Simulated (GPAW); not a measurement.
# Cost against accuracy in the optics of MgO (Periclase), part 2 of 2

How far do the settings move the optical read-outs of MgO (Periclase)? The cell comes from an older database entry, whose edges can differ from later determinations, mostly by under a per cent.

GPAW 26.7.0; DFT, PBE, plane-wave PAW (GPAW data sets), scalar-relativistic, RPA, optical limit.

So far. Step 7 (Scissors of 0.75 eV): ε∞ goes from 3.02 to 2.90 and the main peak goes from 11.2 to 11.9 eV, at about the same cost with the bands' step included (this step alone took 18 s, against 18 s).

The database entry behind the starting cell differs from later determinations by our own check (about 0.1 % long), so it need not match the best structure at ambient conditions.

### 8. Scissors of 1 eV (continued)

The runs together. Table of Im ε by photon energy; read off at these points:

```
photon energy (eV)  base run  scissors of 1 eV
             0.000         0                 0
             0.250   0.00119            8.5e-4
             0.500   0.00239           0.00171
             0.750   0.00362           0.00258
             1.000   0.00490           0.00347
             1.250   0.00624           0.00440
             1.500   0.00767           0.00537
             1.750   0.00922           0.00639
             2.000    0.0109           0.00748
             2.250    0.0128           0.00866
             2.500    0.0149           0.00994
             2.750    0.0174            0.0113
             3.000    0.0204            0.0129
             3.250    0.0240            0.0147
             3.500    0.0285            0.0167
             3.750    0.0347            0.0191
             4.000    0.0438            0.0219
             4.250    0.0593            0.0255
             4.500    0.0971            0.0300
             4.750     0.220            0.0361
             5.000     0.552            0.0451
             5.250     0.583            0.0606
             5.500     0.784            0.0982
             5.615      1.04             0.144
             5.750     0.712             0.223
             6.000     0.882             0.546
             6.250      1.20             0.585
             6.500     0.938             0.785
             6.750      1.08             0.716
             7.000      1.25             0.878
             7.250      1.41              1.19
             7.500      1.40             0.940
             7.750      1.49              1.08
             8.000      1.83              1.25
             8.250      2.23              1.40
             8.500      2.48              1.40
             8.750      3.48              1.50
             9.000      3.06              1.84
             9.250      3.15              2.23
             9.500      2.75              2.50
             9.684      3.13              3.38
             9.750      3.06              3.52
            10.000      2.44              3.06
            10.250      2.89              3.15
            10.500      3.17              2.77
            10.750      3.44              3.05
            11.000      4.37              2.44
            11.177      4.87              2.51
            11.250      4.63              2.91
            11.500      3.62              3.18
            11.750      3.19              3.45
            12.000      2.92              4.38
            12.181      2.60              4.86
            12.250      2.50              4.61
            12.500      2.32              3.60
            12.750      2.29              3.19
            13.000      2.24              2.91
            13.250      2.04              2.50
            13.500      1.59              2.32
            13.750      1.60              2.29
```

ε∞ goes from 3.02 to 2.86 and the main peak goes from 11.2 to 12.2 eV, at about the same cost with the bands' step included (this step alone took 18 s, against 18 s).

The most distinct maxima of the Im ε (base run) lie at 8.77 and 11.18 eV, the highest at 11.2 eV. 

### 9. Scissors of 1.5 eV

df.py reads:

```python
from gpaw.response.df import DielectricFunction

df = DielectricFunction('full.gpw', frequencies={'type': 'nonlinear', 'domega0': 0.03, 'omega2': 8},
                        ecut=70,
                        eta=0.12,
                        nbands=22,
                        eshift=1.5,
                        txt='df.txt')
for direction in ['x']:
    df.get_dielectric_function(xc='RPA', direction=direction, filename=f'df_{direction}.csv')
```

On the command line:

```
$ OMP_NUM_THREADS=1 python df.py
```

The job ended after 18 s (1 thread of Arm Neoverse N1, shared host; peak memory 0.22 GiB).

Read-outs, printed or worked out from the files:

| Property | Result |
| --- | --- |
| electronic dielectric constant ε∞, mean over x, y and z (by symmetry where fewer were run) | 2.790 |
| main peak of Im epsilon, first axis | 12.66 eV |

The Im ε has structure finer than the step of the table below, so its rows give means over 0.5 eV, whole bins alone (the curve runs from 0 to 14.0 eV). Peaks (eV: height): base run 8.77: 3.49, 11.18: 4.87; scissors of 1.5 eV 10.24: 3.52, 12.67: 4.87.

The runs together. The Im ε by photon energy; means over each step:

```
photon energy (eV)  base run  scissors of 1.5 eV
               0.5   0.00239             0.00147
               1.0   0.00491             0.00299
               1.5   0.00769             0.00460
               2.0    0.0109             0.00637
               2.5    0.0150             0.00838
               3.0    0.0205              0.0107
               3.5    0.0288              0.0137
               4.0    0.0448              0.0174
               4.5     0.114              0.0226
               5.0     0.464              0.0308
               5.5     0.793              0.0467
               6.0     0.890               0.116
               6.5      1.05               0.465
               7.0      1.28               0.792
               7.5      1.39               0.893
               8.0      1.82                1.05
               8.5      2.72                1.28
               9.0      3.15                1.39
               9.5      2.92                1.82
              10.0      2.61                2.73
              10.5      3.19                3.15
              11.0      4.29                2.93
              11.5      3.66                2.62
              12.0      2.93                3.20
              12.5      2.35                4.29
              13.0      2.22                3.67
              13.5      1.68                2.94
```

ε∞ goes from 3.02 to 2.79 and the main peak goes from 11.2 to 12.7 eV, at about the same cost with the bands' step included (this step alone took 18 s, against 18 s).

### 10. Cost and result

Times include the step that made the bands; memory is that of the last step alone.

Times are for 1 thread of Arm Neoverse N1, shared host. The runs compared:

```
no.                       run  electronic dielectric constant ε∞, mean over x, y and z (by symmetry where fewer were run)  main peak of Im epsilon, first axis (eV)     time  memory (GiB)
  1  dielectric function, RPA                                                                                       3.025                                     11.16  1.7 min          0.22
  2       scissors of 0.25 eV                                                                                       2.981                                     11.41  1.7 min          0.22
  3        scissors of 0.5 eV                                                                                       2.939                                     11.66  1.7 min          0.22
  4       scissors of 0.75 eV                                                                                       2.899                                     11.91  1.7 min          0.22
  5          scissors of 1 eV                                                                                       2.861                                     12.16  1.7 min          0.22
  6        scissors of 1.5 eV                                                                                       2.790                                     12.66  1.7 min          0.22
```

### 11. Outcome

| Property | Result |
| --- | --- |
| electronic dielectric constant ε∞, mean over x, y and z (by symmetry where fewer were run) (RPA) | 3.02 |
| main peak of Im epsilon, first axis | 11.2 eV |

What this shows: ε∞ moves most in “scissors of 1.5 eV” (-8 %), “scissors of 1 eV” (-5 %) and “scissors of 0.75 eV” (-4 %). On the mesh the gap is 4.72 eV and the least direct gap 4.72 eV. Across the runs of step 10 the electronic dielectric constant ε∞, mean over x, y and z (by symmetry where fewer were run) runs from 2.79 (scissors of 1.5 eV) to 3.02 (dielectric function, RPA). Excitons and phonon-assisted transitions are missing; PBE gaps are as a rule too small, which pulls the onset down and ε∞ up. The sum runs over mesh points, so small or evenly spaced maxima can still be ripples of the mesh. In this version of GPAW the matrix elements of the optical limit are incomplete, which can lower ε − 1 by up to a tenth where first-row anions or d states rule, and shift it by more in d metals.

[Machine, clock and banner lines and Python warnings are left out of the logs.]

[Logs are printed without paths, hosts, clocks, repeated set-up lines and the standing remarks that a program may print on its own settings, such as how far it seeks lower states.]

[Hosts, paths, dates, database ids (printed as entryN), source tags and the programs' standing remarks are cut or masked in the printed files.]
